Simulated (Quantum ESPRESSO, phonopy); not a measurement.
# Cubic HfO₂: the Grüneisen parameter of the highest zone-centre mode from a power law and from a soft-mode law

## Problem

Cubic hafnia (HfO₂, space group Fm-3m) has the fluorite structure. It is stable only at high temperature or when stabilised by dopants. With the macroscopic electric field of polar modes left out, as throughout this problem, its highest zone-centre vibration lies near 580 cm⁻¹. To read pressure or volume strain from the position of such a line, one must know how its frequency $\omega$ depends on the volume $V$.

The frequency has been computed at five volumes by density-functional theory (PBE with a dispersion correction), in the harmonic approximation for a static lattice. $V_0$ is the volume of zero static pressure at this level. A sixth volume, $1.03\,V_0$, is withheld as a test.

| quantity | symbol | value | unit | origin |
| --- | --- | --- | --- | --- |
| withheld volume over V₀ | $v^*$ | 1.03 | – | setting of the series |
| frequency at V₀ | $\omega_0$ | 583.65 | cm⁻¹ | computed [1] |
| frequency at 0.97 V₀ (first fitted row) | $\omega_a$ | 610.67 | cm⁻¹ | computed [1] |
| frequency at 1.05 V₀ (last fitted row) | $\omega_b$ | 541.96 | cm⁻¹ | computed [1] |

[1] Computed: Quantum ESPRESSO runs, post-processed by phonopy 4.10.0, DFT PBE+D3(BJ), scalar-relativistic, plane waves, GBRV ultrasoft pseudopotentials.

1. Find the Grüneisen parameter from a power law fitted to the five rows.
2. Predict the frequency at the withheld volume from this law, with a standard error.
3. Let $\omega^2$ instead fall linearly with volume, as in a soft-mode law. Which Grüneisen parameter and which frequency follow?
4. By how much does the line shift per gigapascal?
5. Which law describes the mode better, and how much of that verdict rests on the withheld volume?

## Two laws for one force constant

The mode Grüneisen parameter is

$$\gamma=-\frac{d\ln\omega}{d\ln V}.$$

If it is constant, integration gives the power law

$$\omega=\omega_0\left(\frac{V}{V_0}\right)^{-\gamma}.$$

This is a straight line of slope $-\gamma$ when $Y=100\ln(\omega/\omega_0)$ is drawn against $X=100\ln(V/V_0)$.

The rival starts from $\omega^2$, which is a force constant over a mass. Suppose that the force constant is a short-range term falling linearly with volume, less a long-range term that hardly changes. Then

$$\omega^2=\omega_0^2\left[1-2\gamma_0\left(\frac{V}{V_0}-1\right)\right],$$

which is Cochran's form. It vanishes at $V/V_0=1+1/(2\gamma_0)$. With $v=V/V_0$, differentiation gives

$$\gamma(v)=\frac{\gamma_0 v}{1-2\gamma_0(v-1)},\qquad \left.\frac{d\gamma}{d\ln V}\right|_{V_0}=\gamma_0(1+2\gamma_0).$$

The power law keeps $\gamma$ fixed, while the soft-mode law makes it rise with volume.

Cochran's balance was conceived for polar modes. The mode followed here is the Raman-active one, in which the two oxygen atoms move against each other while hafnium rests. It carries no dipole, so the linear law serves here as a rival form with weaker physical grounds.

## The slope of the logarithms

In the table, $u$ and $w$ are $X$ and $Y$ less their means. The sums of the last two columns are $S_{xx}$ and $S_{xy}$.

Fitted rows; u = X less its mean, w = Y less its mean; the sums of the last two columns are S_xx and S_xy (computed: Quantum ESPRESSO runs, post-processed by phonopy 4.10.0, DFT PBE+D3(BJ), scalar-relativistic, plane waves, GBRV ultrasoft pseudopotentials):

| V/V₀ | ω (cm⁻¹) | P (GPa) | X | Y | u | w | u² | u·w |
| --- | --- | --- | --- | --- | --- | --- | --- | --- |
| 0.97 | 610.67 | 8.48 | −3.046 | 4.526 | −3.4082 | 5.1016 | 11.616 | −17.387 |
| 0.985 | 597.02 | 4.11 | −1.511 | 2.265 | −1.8732 | 2.8406 | 3.509 | −5.321 |
| 1 | 583.65 | 0.05 | 0.000 | 0.000 | −0.3622 | 0.5756 | 0.131 | −0.208 |
| 1.015 | 570.62 | −3.70 | 1.489 | −2.258 | 1.1268 | −1.6824 | 1.270 | −1.896 |
| 1.05 | 541.96 | −11.40 | 4.879 | −7.411 | 4.5168 | −6.8354 | 20.401 | −30.874 |
| sum |  |  | 1.811 | −2.878 |  |  | 36.927 | −55.686 |
| mean |  |  | 0.3622 | −0.5756 |  |  |  |  |

The least-squares slope is

$$-\gamma=\frac{S_{xy}}{S_{xx}}=\frac{-55.686}{36.927}=-1.508,$$

so $\gamma=1.51$. The intercept is

$$a=\bar Y+\gamma\bar X=-0.5756+1.508\times0.3622=-0.0294.$$

Residuals of the line, Y less (intercept + slope × X) (arithmetic):

| X | Y | line | residual |
| --- | --- | --- | --- |
| −3.046 | 4.526 | 4.5640 | −0.0380 |
| −1.511 | 2.265 | 2.2492 | 0.0158 |
| 0.000 | 0.000 | −0.0294 | 0.0294 |
| 1.489 | −2.258 | −2.2748 | 0.0168 |
| 4.879 | −7.411 | −7.3869 | −0.0241 |

The sum of the squared residuals, divided by $n-2=3$, has the root $s=0.034$. Since $Y$ is a hundred times a logarithm, this is a scatter of 0.034 % in frequency.

## The withheld volume by the power law

The abscissa is $X^*=100\ln 1.03=2.956$, and the line gives

$$Y^*=-0.0294-1.508\times2.956=-4.487,$$

$$\omega^*_{\rm pow}=583.65\ \text{cm}^{-1}\times e^{-0.04487}=558.04\ \text{cm}^{-1}.$$

The standard error of prediction is

$$\sigma_{\rm pred}=s\sqrt{1+\frac1n+\frac{(X^*-\bar X)^2}{S_{xx}}}=0.034\sqrt{1+0.2+0.1822}=0.040,$$

in per cent of the frequency. The calculations are deterministic, so this is a yardstick for misfit and numerical noise, and not a probability.

## The withheld volume by the soft-mode law

The straight line for $\omega^2$ is drawn through the first and last fitted rows:

$$c=\frac{541.96^2-610.67^2}{1.05-0.97}\ \text{cm}^{-2}=\frac{-79200}{0.08}\ \text{cm}^{-2}=-9.900\times10^{5}\ \text{cm}^{-2}.$$

At the withheld volume,

$$\omega^*_{\rm soft}=\sqrt{541.96^2+(-9.900\times10^5)(1.03-1.05)}\ \text{cm}^{-1}=559.93\ \text{cm}^{-1}.$$

The line reaches zero at

$$v_c=1.05+\frac{541.96^2}{9.900\times10^5}=1.35.$$

From $v_c=1+1/(2\gamma_0)$, the Grüneisen parameter of this law at $V_0$ is about 1.4. The value of $v_c$ only measures how fast the force constant falls. The known instability of cubic hafnia, which leads to the tetragonal phase, belongs to a different mode, at the zone boundary.

## The shift under pressure

The pressures at 0.985 and 1.015 $V_0$ give the bulk modulus

$$B_0=-\frac{dP}{d\ln V}=\frac{4.11+3.70}{\ln(1.015/0.985)}\ \text{GPa}=260\ \text{GPa}.$$

With the power law,

$$\frac{d\omega}{dP}=\frac{\gamma\omega_0}{B_0}=\frac{1.51\times583.65}{260}=3.39\ \text{cm}^{-1}/\text{GPa}.$$

## Which law holds

The reference is a calculation of the withheld volume at the same level as the fitted rows. It tests the two laws as interpolations, and does not test the functional against experiment.

| quantity | by hand | reference | unit | hand value less reference |
| --- | --- | --- | --- | --- |
| frequency at 1.03 V₀, power law | 558.04 | 558.33 (a) | cm⁻¹ | −0.29 (−0.1 %) |
| the same, soft-mode law | 559.93 | 558.33 (a) | cm⁻¹ | +1.6 (+0.3 %) |

(a) Full calculation of the withheld volume, by Quantum ESPRESSO runs, post-processed by phonopy 4.10.0, DFT PBE+D3(BJ), scalar-relativistic, plane waves, GBRV ultrasoft pseudopotentials.

The power law comes closer. It is 0.29 cm⁻¹ too low, or 0.05 %, a little more than one standard error. The soft-mode law is 1.6 cm⁻¹ too high.

These misses do not compare like with like, because one law was fitted to five rows and the other to two. A power law through the same two end rows would be about 0.4 cm⁻¹ too low, still well ahead of the chord for $\omega^2$. A least-squares line for $\omega^2$ through all five rows, however, would be only about 0.4 cm⁻¹ too high, a miss about 0.1 cm⁻¹ larger than that of the power law fitted to the same rows. With fitted rows on both sides, the withheld volume is a mild judge, and little of the verdict can rest on it.

The fitted rows decide more firmly. The fall of $Y$ divided by the rise of $X$ gives $\gamma$ for each interval. The first two rows and the last two both give $\gamma\approx1.5$, with a difference below 0.1. The soft-mode law requires a rise of about 0.3 between these intervals. Over this range the mode therefore follows the power law much more closely.

The residuals do form an arch, with both ends below the line, which points to a slight rise of $\gamma$ with volume. This curvature does not explain the power law's miss. The arch is already falling between $V_0$ and $1.015\,V_0$, so a smooth continuation would put the withheld row less than 0.017 above the line, whereas it lies about 0.05 above. Most of the miss is thus an irregularity from row to row, of a few tenths of a wavenumber.

## What limits the accuracy

For $\gamma$, the limiting input is the frequency at $1.05\,V_0$, which supplies more than half of $S_{xy}$. An error $\delta$ in its $Y$ changes the slope by $u\,\delta/S_{xx}$. An irregularity of 0.05 therefore moves $\gamma$ by less than 0.01. A common scale error in all frequencies cancels.

For the frequency of a real crystal, the equilibrium volume is an important input. Because $\omega\propto V^{-\gamma}$, an error of 1 % in volume, usual for this level of theory, shifts the line by about 1.5 %, or 9 cm⁻¹. That is several times the difference between the two laws.

The pressure coefficient scales as $\gamma\omega_0/B_0$. A bulk modulus too small by 5 %, also a common error, makes the coefficient about 5 % too large.

Two limits concern use on real samples. Heating shifts the line through anharmonic coupling as well as through expansion, and $\gamma$ covers only the expansion. In crystals stabilised by dopants of lower valence than hafnium, oxygen vacancies disturb the very sublattice that vibrates, so the coefficient of the pure crystal is only a first guide there.

Measured cost of this study's runs, whether or not they are used above (Quantum ESPRESSO's pw.x, PBE+D3(BJ), HfO2, 3 atoms, k-mesh 8×8×8, cutoff 45 Ry), all on 8 MPI ranks of Arm Neoverse V1, shared host:

| run | runs | wall time |
| --- | --- | --- |
| cell relaxation | 1 | 18 s |
| SCF | 6 | 4.4 to 5.5 s each |

[Starting structures of one or more of these runs were taken from the Crystallography Open Database.]

[This study's Quantum ESPRESSO runs used version 7.5.]
